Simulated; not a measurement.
Consider GaS (P6_3/mmc).

```xyz
8
Lattice="3.5850 0.0000 0.0000 -1.7925 3.1047 0.0000 0.0000 0.0000 15.5000" Properties=species:S:1:pos:R:3 pbc="T T T"
Ga    0.0000    2.0698    2.6350
Ga    1.7925    1.0349   10.3850
Ga    0.0000    2.0698    5.1150
Ga    1.7925    1.0349   12.8650
S     0.0000    2.0698    9.3000
S     1.7925    1.0349    1.5500
S     0.0000    2.0698   13.9500
S     1.7925    1.0349    6.2000
```

The cell and positions come from the Crystallography Open Database and are kept as given unless a step says otherwise. PAW set soft_2, made with PBE.

Gaps computed with an electronic-structure code without a self-energy: PBEsol 1.46 eV, PBE 1.58 eV, PBE+SOC 1.58 eV and HSE06 2.28 eV. The mean ε∞ by PBE perturbation theory is 6.50.

Question: Estimate the G0W0@PBE gap with 6×6×2 mesh, 1278 empty bands, screening to 220 eV, default PAW files.

About 2.46 eV: on its mesh the run moves the gap from 1.58 eV by +0.88 eV. Among the scalar-relativistic levels given, HSE06 is nearest (−0.18 eV). One-shot corrections scale roughly with one over ε∞, here 0.15. Bands and cutoff are finite, so the gap is not at the basis limit. The miss can reach some tenths of an eV and take either sign; the mesh is an error of its own. The many-body steps are scalar-relativistic: spin-orbit coupling is not in them.

Measured cost of this study's runs, whether or not they are used above (GaS, 8 atoms, cutoff 420 eV), all on 1 × NVIDIA H100 80GB HBM3 (shared by up to 3 runs) with 3 threads of AMD EPYC 7R13 (Zen 3), shared host:

| run | level | k-mesh | empty bands | screening cutoff | frequencies | wall time |
| --- | --- | --- | --- | --- | --- | --- |
| SCF and bands | PBE | 12×12×2 | – | – | – | 7.8 s |
| G0W0 | PBE | 6×6×2 | 1278 | 220 eV | contour deformation | 85 s |
| SCF and bands | HSE06 | 6×6×2 | – | – | – | 30 s |
| SCF and bands | PBE, spin-orbit | 12×12×2 | – | – | – | 8.9 s |
| dielectric response | PBE | 6×6×2 | – | – | – | 68 s |
| SCF and bands | PBEsol | 12×12×2 | – | – | – | 8.8 s |

[Paths, hosts, dates, memory and timing lines, banners, echoed tables and standing remarks are left out of the program output.]

[Logs are printed without paths, hosts, clocks, repeated set-up lines and the standing remarks that a program may print on its own settings, such as how far it seeks lower states.]

[Runs of the session that timed out or met a known fault of the program may be left out.]

[Cells called generated may have been cut or substituted from an entry of the Crystallography Open Database or the Materials Project.]

[Hosts, paths, dates, database ids (printed as entryN), source tags and the programs' standing remarks are cut or masked in the printed files.]
